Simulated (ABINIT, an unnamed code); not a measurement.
# Quasiparticle gap of CaS (Oldhamite) in ABINIT, part 2 of 3

Wanted: ground state, empty states, screening and self-energy for CaS (Oldhamite).

ABINIT 10.8.3.22 (patched build); LDA and many-body steps on it, plane waves. Known limits of the many-body steps: not at the basis limit; coarse k mesh.

So far. Step 2 (Ground state): The gap is indirect, with the least direct gap 0.82 eV higher.

The database entry behind the starting cell differs from later determinations by our own check (0.1 to 0.3 % short, probably kX units), so it need not match the best structure at ambient conditions.

## Step 3: Bands along the symmetry lines

Level of this step: DFT, LDA, plane waves, norm-conserving pseudopotentials (ABINIT).

Levels along a band path, at the cheap level, show where the edges lie and whether the meshes to come will hold them.

The input, run.abi:

```
acell 3*1.0 Angstrom
rprim 
  -0.000000000000 2.843000000000 2.843000000000
  2.843000000000 -0.000000000000 2.843000000000
  2.843000000000 2.843000000000 -0.000000000000
ntypat 2
znucl 20 16
natom 2
typat 1 2
xred 
  0.000000000000 0.000000000000 0.000000000000
  0.500000000000 0.500000000000 0.500000000000
pp_dirpath "pseudos"
pseudos "Ca.upf, S.upf"
ecut 30
iscf -2
irdden 1
kptopt 0
nkpt 50
kpt 
  0.00000000 0.00000000 0.00000000
  0.06250000 0.00000000 0.06250000
  0.12500000 0.00000000 0.12500000
  0.18750000 0.00000000 0.18750000
  0.25000000 0.00000000 0.25000000
  0.31250000 0.00000000 0.31250000
  0.37500000 0.00000000 0.37500000
  0.43750000 0.00000000 0.43750000
  0.50000000 0.00000000 0.50000000
  0.51562500 0.03125000 0.51562500
  0.53125000 0.06250000 0.53125000
  0.54687500 0.09375000 0.54687500
  0.56250000 0.12500000 0.56250000
  0.57812500 0.15625000 0.57812500
  0.59375000 0.18750000 0.59375000
  0.60937500 0.21875000 0.60937500
  0.62500000 0.25000000 0.62500000
  0.37500000 0.37500000 0.75000000
  0.32812500 0.32812500 0.65625000
  0.28125000 0.28125000 0.56250000
  0.23437500 0.23437500 0.46875000
  0.18750000 0.18750000 0.37500000
  0.14062500 0.14062500 0.28125000
  0.09375000 0.09375000 0.18750000
  0.04687500 0.04687500 0.09375000
  0.00000000 0.00000000 0.00000000
  0.06250000 0.06250000 0.06250000
  0.12500000 0.12500000 0.12500000
  0.18750000 0.18750000 0.18750000
  0.25000000 0.25000000 0.25000000
  0.31250000 0.31250000 0.31250000
  0.37500000 0.37500000 0.37500000
  0.43750000 0.43750000 0.43750000
  0.50000000 0.50000000 0.50000000
  0.50000000 0.46875000 0.53125000
  0.50000000 0.43750000 0.56250000
  0.50000000 0.40625000 0.59375000
  0.50000000 0.37500000 0.62500000
  0.50000000 0.34375000 0.65625000
  0.50000000 0.31250000 0.68750000
  0.50000000 0.28125000 0.71875000
  0.50000000 0.25000000 0.75000000
  0.50000000 0.21875000 0.71875000
  0.50000000 0.18750000 0.68750000
  0.50000000 0.15625000 0.65625000
  0.50000000 0.12500000 0.62500000
  0.50000000 0.09375000 0.59375000
  0.50000000 0.06250000 0.56250000
  0.50000000 0.03125000 0.53125000
  0.50000000 0.00000000 0.50000000
istwfk *1
nband 15
nbdbuf 2
tolwfr 1e-08
nstep 40
prtwf 0
prtvol 0
indata_prefix "in"
outdata_prefix "out"
tmpdata_prefix "tmp"
```

On the command line:

```
$ abinit run.abi > log
```

Numbers of over 12 decimals in the logs are rounded to 6 here.

Output:

```text
.Version 10.8.3.22 of ABINIT. v10.8.2 released Aug 2026.

 Symmetries : space group Fm -3 m (#225); Bravais cF (face-center cubic)
[... echo of the input left out ...]
== DATASET  1 ==================================================================
-   mpi_nproc: 1, omp_nthreads: -1 (-1 if OMP is not activated)

--- !DatasetInfo
iteration_state: {dtset: 1, }
dimensions: {natom: 2, nkpt: 50, mband: 15, nsppol: 1, nspinor: 1, nspden: 1, mpw: 2468, }
cutoff_energies: {ecut:  30.0, pawecutdg:  -1.0, }
electrons: {nelect:   1.60000000E+01, charge:   0.00000000E+00, occopt:   1.00000000E+00, tsmear:   1.00000000E-02, }

 Real(R)+Recip(G) space primitive vectors, cartesian coordinates (Bohr,Bohr^-1):
 R(1)=  0.0000000  5.3724914  5.3724914  G(1)= -0.0930667  0.0930667  0.0930667
 R(2)=  5.3724914  0.0000000  5.3724914  G(2)=  0.0930667 -0.0930667  0.0930667
 R(3)=  5.3724914  5.3724914  0.0000000  G(3)=  0.0930667  0.0930667 -0.0930667
 Unit cell volume ucvol=  3.1013957E+02 bohr^3
 Angles (23,13,12)=  6.00000000E+01  6.00000000E+01  6.00000000E+01 degrees

 getcut: wavevector=  0.0000  0.0000  0.0000  ngfft=  40  40  40
         ecut(hartree)=     30.000   => boxcut(ratio)=   2.13522

--- Pseudopotential description ------------------------------------------------
- Ca Generated using ONCVPSP code by D. R. Hamann
- 20.00000  10.00000  180309                  znucl, zion, pspdat
12 -1012 2 -1 1724                            pspcod,pspxc,lmax,lloc,mmax
     nproj     2     2     2
  pspatm : epsatm=   12.51424511
         --- l  ekb(1:nproj) -->
             0   10.026170    0.975458
             1    2.942990    0.445396
             2   -3.490458   -1.115963
 pspatm: atomic psp has been read  and splines computed

- S Generated using ONCVPSP code by D. R. Hamann
- 16.00000   6.00000  180309                  znucl, zion, pspdat
12 -1012 2 -1 1132                            pspcod,pspxc,lmax,lloc,mmax
     nproj     2     2     2
  pspatm : epsatm=    8.64647033
         --- l  ekb(1:nproj) -->
[...]
pspatm: atomic psp has been read  and splines computed

--------------------------------------------------------------------------------

================================================================================
 prteigrs : about to open file out_EIG
 Non-SCF case, kpt    1 (  0.00000  0.00000  0.00000), residuals and eigenvalues=
  4.85E-09  3.24E-09  4.16E-09  8.14E-09  4.16E-09  2.50E-09  4.09E-09  4.04E-09
  5.18E-09  4.55E-09  8.31E-09  6.64E-09  3.25E-09  2.50E-09  1.81E-07
 -1.2798E+00 -5.8954E-01 -5.8954E-01 -5.8954E-01 -2.6881E-01  1.4713E-01
  1.4713E-01  1.4713E-01  2.9054E-01  2.9281E-01  2.9281E-01  2.9281E-01
[...]
Non-SCF case, kpt    2 (  0.06250  0.00000  0.06250), residuals and eigenvalues=
  6.75E-09  2.76E-09  3.79E-09  7.20E-09  7.26E-09  4.92E-09  1.58E-09  5.60E-09
[...]
8.51E-09  5.69E-09  4.54E-09  9.55E-09  5.69E-09  5.10E-09  3.25E-09  2.84E-09
  5.56E-09  6.13E-09  5.64E-09  4.69E-09  6.72E-09  7.33E-09  5.08E-05
[...]
Non-SCF case, kpt   49 (  0.50000  0.03125  0.53125), residuals and eigenvalues=
[...]
Non-SCF case, kpt   50 (  0.50000  0.00000  0.50000), residuals and eigenvalues=
[...]
-1.2792E+00 -5.9439E-01 -5.9146E-01 -5.9146E-01 -2.4523E-01  6.1563E-02
  1.1685E-01  1.1685E-01  2.2581E-01  3.4794E-01  3.5946E-01  3.9082E-01
[...]
--- !ResultsGS
iteration_state: {dtset: 1, }
comment   : Summary of ground state results
lattice_vectors:
- [ -0.0000000,   5.3724914,   5.3724914, ]
- [  5.3724914,  -0.0000000,   5.3724914, ]
- [  5.3724914,   5.3724914,  -0.0000000, ]
lattice_lengths: [   7.59785,    7.59785,    7.59785, ]
lattice_angles: [ 60.000,  60.000,  60.000, ] # degrees, (23, 13, 12)
lattice_volume:   3.1013957E+02
convergence: {deltae:  0.000E+00, res2:  0.000E+00, residm:  9.969E-09, diffor:  0.000E+00, }
etotal    :  -4.98985198E+01
entropy   :   0.00000000E+00
fermie    :   1.47128913E-01
cartesian_stress_tensor: null
pressure_GPa: null
xred      :
- [  0.0000E+00,   0.0000E+00,   0.0000E+00, Ca]
- [  5.0000E-01,   5.0000E-01,   5.0000E-01,  S]
cartesian_forces: null
force_length_stats: {min: null, max: null, mean: null, }

 Integrated electronic density in atomic spheres:
 ------------------------------------------------
 Atom  Sphere_radius  Integrated_density
[...]
================================================================================

 ----iterations are completed or convergence reached----

 Mean square residual over all n,k,spin=   57.253E-10; max=  99.692E-10
 reduced coordinates (array xred) for    2 atoms
       0.000000000000      0.000000000000      0.000000000000
       0.500000000000      0.500000000000      0.500000000000

 cartesian coordinates (angstrom) at end:
    1      0.000000     0.000000     0.000000
    2      2.843000     2.843000     2.843000
 length scales=  1.889726125908  1.889726125908  1.889726125908 bohr
              =  1.000000000000  1.000000000000  1.000000000000 angstroms
 prteigrs : about to open file out_EIG
 Eigenvalues (hartree) for nkpt=  50  k points:
 kpt#   1, nband= 15, wtk=  1.00000, kpt=  0.0000  0.0000  0.0000 (reduced coord)
[...]
kpt#   2, nband= 15, wtk=  1.00000, kpt=  0.0625  0.0000  0.0625 (reduced coord)
[...]
kpt#   3, nband= 15, wtk=  1.00000, kpt=  0.1250  0.0000  0.1250 (reduced coord)
[...]
kpt#  49, nband= 15, wtk=  1.00000, kpt=  0.5000  0.0313  0.5313 (reduced coord)
  -1.27921   -0.59436   -0.59149   -0.59148   -0.24506    0.06184    0.11558    0.11562
   0.22801    0.34907    0.36152    0.38983    0.39083    0.39104    0.51933
 kpt#  50, nband= 15, wtk=  1.00000, kpt=  0.5000  0.0000  0.5000 (reduced coord)
  -1.27921   -0.59439   -0.59146   -0.59146   -0.24523    0.06156    0.11685    0.11685
   0.22581    0.34794    0.35946    0.39082    0.39082    0.39130    0.52050

== END DATASET(S) ==============================================================
================================================================================

 -outvars: echo values of variables after computation  --------
            nband          15
             nkpt          50
          spgroup         225
 [... the other variables as echoed above ...]

 Calculation completed.
```

This step gave:

```yaml
gap: 2.141 eV
k_of_the_valence_top: 0, 0, 0
k_of_the_conduction_bottom: 0.5, 0, 0.5
least_direct_gap: 2.965 eV
```

The gap is 2.141 eV, as in the run before at this level.

Electronic bands along the path, in eV, zero at the top of the highest filled band; v1 is the highest filled band, c1 the lowest empty one:

```
    point      v4     v3     v2     v1    c1    c2    c3    c4
        Γ  -11.32   0.00   0.00   0.00  3.90  3.96  3.96  3.96
  halfway  -10.89  -2.03  -0.55  -0.55  2.90  4.98  5.01  5.73
        X  -10.68  -2.33  -0.82  -0.82  2.14  5.46  5.78  6.63
  halfway  -10.64  -2.27  -1.22  -0.90  2.56  5.74  6.16  6.51
        U  -10.57  -2.09  -1.93  -1.05  3.48  6.14  6.26  6.27
jump to K  -10.57  -2.09  -1.93  -1.05  3.48  6.14  6.26  6.27
  halfway  -10.80  -2.17  -0.93  -0.92  4.45  4.76  5.07  5.65
        Γ  -11.32   0.00   0.00   0.00  3.90  3.96  3.96  3.96
  halfway  -10.92  -1.89  -0.70  -0.70  4.08  4.78  4.78  6.05
        L  -10.48  -3.19  -1.20  -1.20  5.02  5.90  6.03  6.03
  halfway  -10.52  -2.71  -1.54  -1.20  4.80  5.12  6.27  6.61
        W  -10.55  -1.83  -1.83  -1.60  4.65  4.65  5.82  6.29
  halfway  -10.62  -2.21  -1.24  -1.24  2.97  5.66  6.15  6.44
        X  -10.68  -2.33  -0.82  -0.82  2.14  5.46  5.78  6.63
```

The electronic bands as a text plot (rows in eV, shown from -8.0 to 4.6 only):

```
    4.3 |++++              +    ++++++++++++++++           +
    3.8 |++++                      +++++++++                +
    3.3 |    +           ++
    2.8 |     ++++     ++                                    ++
    2.2 |         +++++                                        ++
    1.7 |
    1.2 |
    0.7 |
    0.1 |**                          ****
   -0.4 | ******                 *****  ****
   -0.9 |  **   *********************    ** *****             ***
   -1.4 |    *         **   **** **        *     *************
   -2.0 |     **         ***    *           *           ******
   -2.5 |       *********  *****             **       ***     ***
   -3.0 |                                      *******
   -3.5 |
   -4.1 |
   -4.6 |
   -5.1 |
   -5.6 |
   -6.2 |
   -6.7 |
   -7.2 |
   -7.7 |
         Γ           X  U|K            Γ         L        W     X
```

## Step 4: Empty states on the mesh, 4×4×4 mesh, 43 bands

The sums over transitions need many empty states on a uniform mesh; this step solves for them.

The input, run.abi:

```
acell 3*1.0 Angstrom
rprim 
  -0.000000000000 2.843000000000 2.843000000000
  2.843000000000 -0.000000000000 2.843000000000
  2.843000000000 2.843000000000 -0.000000000000
ntypat 2
znucl 20 16
natom 2
typat 1 2
xred 
  0.000000000000 0.000000000000 0.000000000000
  0.500000000000 0.500000000000 0.500000000000
pp_dirpath "pseudos"
pseudos "Ca.upf, S.upf"
ecut 30
ngkpt 4 4 4
nshiftk 1
shiftk 0 0 0
kptopt 1
chksymbreak 0
iscf -2
irdden 1
istwfk *1
nband 43
nbdbuf 4
tolwfr 1e-09
nstep 60
prtvol 0
indata_prefix "in"
outdata_prefix "out"
tmpdata_prefix "tmp"
```

On the command line:

```
$ abinit run.abi > log
```

Output:

```text
.Version 10.8.3.22 of ABINIT. v10.8.2 released Aug 2026.

 Symmetries : space group Fm -3 m (#225); Bravais cF (face-center cubic)
[... echo of the input left out ...]
== DATASET  1 ==================================================================
-   mpi_nproc: 1, omp_nthreads: -1 (-1 if OMP is not activated)

--- !DatasetInfo
iteration_state: {dtset: 1, }
dimensions: {natom: 2, nkpt: 8, mband: 43, nsppol: 1, nspinor: 1, nspden: 1, mpw: 2468, }
cutoff_energies: {ecut:  30.0, pawecutdg:  -1.0, }
electrons: {nelect:   1.60000000E+01, charge:   0.00000000E+00, occopt:   1.00000000E+00, tsmear:   1.00000000E-02, }

 Real(R)+Recip(G) space primitive vectors, cartesian coordinates (Bohr,Bohr^-1):
 R(1)=  0.0000000  5.3724914  5.3724914  G(1)= -0.0930667  0.0930667  0.0930667
 R(2)=  5.3724914  0.0000000  5.3724914  G(2)=  0.0930667 -0.0930667  0.0930667
 R(3)=  5.3724914  5.3724914  0.0000000  G(3)=  0.0930667  0.0930667 -0.0930667
 Unit cell volume ucvol=  3.1013957E+02 bohr^3
 Angles (23,13,12)=  6.00000000E+01  6.00000000E+01  6.00000000E+01 degrees

 getcut: wavevector=  0.0000  0.0000  0.0000  ngfft=  40  40  40
         ecut(hartree)=     30.000   => boxcut(ratio)=   2.13522

--- Pseudopotential description ------------------------------------------------
- Ca Generated using ONCVPSP code by D. R. Hamann
- 20.00000  10.00000  180309                  znucl, zion, pspdat
12 -1012 2 -1 1724                            pspcod,pspxc,lmax,lloc,mmax
     nproj     2     2     2
  pspatm : epsatm=   12.51424511
         --- l  ekb(1:nproj) -->
             0   10.026170    0.975458
             1    2.942990    0.445396
             2   -3.490458   -1.115963
 pspatm: atomic psp has been read  and splines computed

- S Generated using ONCVPSP code by D. R. Hamann
- 16.00000   6.00000  180309                  znucl, zion, pspdat
12 -1012 2 -1 1132                            pspcod,pspxc,lmax,lloc,mmax
     nproj     2     2     2
  pspatm : epsatm=    8.64647033
         --- l  ekb(1:nproj) -->
[...]
pspatm: atomic psp has been read  and splines computed

--------------------------------------------------------------------------------

================================================================================
 prteigrs : about to open file out_EIG
 Non-SCF case, kpt    1 (  0.00000  0.00000  0.00000), residuals and eigenvalues=
  4.57E-10  2.03E-10  5.48E-10  7.96E-10  4.53E-10  1.32E-10  4.35E-10  8.25E-10
  4.77E-10  9.58E-11  1.45E-10  3.91E-10  2.35E-10  7.35E-10  6.79E-10  1.47E-10
  3.95E-10  8.39E-10  2.54E-10  4.54E-10  9.41E-11  3.14E-10  6.14E-10  5.83E-10
[...]
-1.2798E+00 -5.8954E-01 -5.8954E-01 -5.8954E-01 -2.6881E-01  1.4713E-01
  1.4713E-01  1.4713E-01  2.9054E-01  2.9281E-01  2.9281E-01  2.9281E-01
  3.1628E-01  3.1628E-01  5.3827E-01  6.2585E-01  6.2585E-01  6.2585E-01
  7.3260E-01  7.3260E-01  7.4893E-01  7.4893E-01  7.4893E-01  1.0222E+00
  1.0754E+00  1.0754E+00  1.0754E+00  1.1105E+00  1.1105E+00  1.1105E+00
  1.1347E+00  1.1347E+00  1.1988E+00  1.1988E+00  1.1988E+00  1.5272E+00
  1.6154E+00  1.6154E+00  1.6154E+00  1.6306E+00  1.6306E+00  1.6424E+00
  1.6424E+00
 prteigrs : prtvol=0 or 1, do not print more k-points.

--- !ResultsGS
iteration_state: {dtset: 1, }
comment   : Summary of ground state results
lattice_vectors:
- [ -0.0000000,   5.3724914,   5.3724914, ]
- [  5.3724914,  -0.0000000,   5.3724914, ]
- [  5.3724914,   5.3724914,  -0.0000000, ]
lattice_lengths: [   7.59785,    7.59785,    7.59785, ]
lattice_angles: [ 60.000,  60.000,  60.000, ] # degrees, (23, 13, 12)
lattice_volume:   3.1013957E+02
convergence: {deltae:  0.000E+00, res2:  0.000E+00, residm:  9.861E-10, diffor:  0.000E+00, }
etotal    :  -4.98985198E+01
entropy   :   0.00000000E+00
fermie    :   1.47128913E-01
cartesian_stress_tensor: null
pressure_GPa: null
xred      :
- [  0.0000E+00,   0.0000E+00,   0.0000E+00, Ca]
- [  5.0000E-01,   5.0000E-01,   5.0000E-01,  S]
cartesian_forces: null
force_length_stats: {min: null, max: null, mean: null, }

 Integrated electronic density in atomic spheres:
 ------------------------------------------------
 Atom  Sphere_radius  Integrated_density
[...]
================================================================================

 ----iterations are completed or convergence reached----

 Mean square residual over all n,k,spin=   48.986E-11; max=  98.609E-11
 reduced coordinates (array xred) for    2 atoms
[...]
0.500000000000      0.500000000000      0.500000000000

 cartesian coordinates (angstrom) at end:
    1      0.000000     0.000000     0.000000
    2      2.843000     2.843000     2.843000
 length scales=  1.889726125908  1.889726125908  1.889726125908 bohr
              =  1.000000000000  1.000000000000  1.000000000000 angstroms
 prteigrs : about to open file out_EIG
 Eigenvalues (hartree) for nkpt=   8  k points:
 kpt#   1, nband= 43, wtk=  0.01563, kpt=  0.0000  0.0000  0.0000 (reduced coord)
[...]
1.07545    1.07545    1.07545    1.11054    1.11054    1.11054    1.13474    1.13474
   1.19877    1.19877    1.19877    1.52722    1.61540    1.61540    1.61540    1.63055
   1.63061    1.64242    1.64242
 prteigrs : prtvol=0 or 1, do not print more k-points.

== END DATASET(S) ==============================================================
================================================================================

 -outvars: echo values of variables after computation  --------
            nband          43
             nkpt           8
          spgroup         225
 [... the other variables as echoed above ...]

 Calculation completed.
```

This step gave:

```
gap                                                           : 2.141 eV
k of the valence top                                          : 0, 0, 0
k of the conduction bottom                                    : 0.5, 0.5, 0
least direct gap                                              : 2.965 eV
k points computed                                             : 8
lowest point of the top converged band, above the valence top : 33.88 eV
```

On this mesh the gap is 2.141 eV.

## Step 5: Screening, 4×4×4 mesh, 39 bands, screening to 98 eV

The RPA dielectric matrix is built and inverted for each q.

This step: RPA screening on LDA, plane waves, norm-conserving pseudopotentials.

Edit run.abi of step 4 so:

```diff
@@ -20,10 +20,11 @@
 chksymbreak 0
-iscf -2
-irdden 1
 istwfk *1
-nband 43
-nbdbuf 4
-tolwfr 1e-09
-nstep 60
-prtvol 0
+occopt 1
+irdwfk 1
+optdriver 3
+nband 39
+ecuteps 3.6
+inclvkb 2
+awtr 1
+symchi 1
 indata_prefix "in"
```

On the command line:

```
$ abinit run.abi > log
```

Output:

```text
.Version 10.8.3.22 of ABINIT. v10.8.2 released Aug 2026.

 Symmetries : space group Fm -3 m (#225); Bravais cF (face-center cubic)
[... echo of the input left out ...]
== DATASET  1 ==================================================================
-   mpi_nproc: 1, omp_nthreads: -1 (-1 if OMP is not activated)

--- !DatasetInfo
iteration_state: {dtset: 1, }
dimensions: {natom: 2, nkpt: 8, mband: 39, nsppol: 1, nspinor: 1, nspden: 1, mpw: 2468, }
cutoff_energies: {ecut:  30.0, pawecutdg:  -1.0, }
electrons: {nelect:   1.60000000E+01, charge:   0.00000000E+00, occopt:   1.00000000E+00, tsmear:   1.00000000E-02, }

 SCREENING: Calculation of the susceptibility and dielectric matrices

 Based on a program developped by R.W. Godby, V. Olevano, G. Onida, and L. Reining.
 Incorporated in ABINIT by V. Olevano, G.-M. Rignanese, and M. Torrent.
.Using double precision arithmetic ; gwpc =  8

[... cell and pseudopotentials left out ...]
--------------------------------------------------------------------------------

 ==== K-mesh for the wavefunctions ====
 Number of points in the irreducible wedge :     8
[... list of points left out ...]
 Together with 48 symmetry operations and time-reversal symmetry
 yields    64 points in the full Brillouin Zone.

 ==== Q-mesh for the screening function ====
 Number of points in the irreducible wedge :     8
[... list of points left out ...]
 Together with 48 symmetry operations and time-reversal symmetry
 yields    64 points in the full Brillouin Zone.

 setmesh: FFT mesh size selected  =    25x   25x   25
          total number of points  =        15625

 vcoul_init : cutoff-mode = AUXILIARY_FUNCTION
 q-points for optical limit:   1
     1)      0.000010    0.000020    0.000030

- screening: taking advantage of time-reversal symmetry
- Maximum band index for partially occupied states nbvw = 8
- Remaining bands to be divided among processors   nbcw = 31
- Number of bands treated by each node ~31

 Number of electrons calculated from density =   16.0000; Expected =   16.0000
 average of density, n =  0.051590
 r_s =    1.6664
 omega_plasma =   21.9097 [eV]

 calculating chi0 at frequencies [eV] :
  1    0.000000E+00    0.000000E+00
  2    0.000000E+00    2.190973E+01

--------------------------------------------------------------------------------
  q-point number  1        q = ( 0.000000, 0.000000, 0.000000) [r.l.u.]
--------------------------------------------------------------------------------
[... chi0 elements left out ...]
 For q-point:  0.000010 0.000020 0.000030
  dielectric constant =   5.4130
  dielectric constant without local fields =   6.3208

  Average fulfillment of the sum rule on Im[epsilon] for q-point    1 :     50.94  [%]
[... wings left out ...]
  q-point number  2        q = ( 0.250000, 0.000000, 0.000000) [r.l.u.]
--------------------------------------------------------------------------------
[... chi0 elements left out ...]
  Average fulfillment of the sum rule on Im[epsilon] for q-point    2 :     68.75  [%]

 [... 6 further q-points ...]
```

This step gave:

```
ε∞ with local fields, on this mesh, along the program's q direction : 5.413
the same without local fields                                       : 6.321
plasma frequency                                                    : 21.91 eV
plane waves in the screening matrix                                 : 113
```

Local fields lower ε∞ by 14 %. On a Γ-centred mesh this coarse the value itself is usually too large, while a short band sum pulls it down.

(Part 2 of 3 ends here.)

[Paths, hosts, dates, memory and timing lines, banners, echoed tables and standing remarks are left out of the program output.]

[Logs are printed without paths, hosts, clocks, repeated set-up lines and the standing remarks that a program may print on its own settings, such as how far it seeks lower states.]

[Runs of the session that timed out or met a known fault of the program may be left out.]

[Hosts, paths, dates, database ids (printed as entryN), source tags and the programs' standing remarks are cut or masked in the printed files.]

[G0W0 gaps are taken among the corrected bands and points alone; a level outside them can change the order at an edge.]

[Where the unnamed code stands beside ABINIT at settings called matched, ABINIT's density can come from a denser mesh and the files from another edition; pairs whose starting gaps differed by over 0.03 eV were left out, so agreement reads better than it is.]
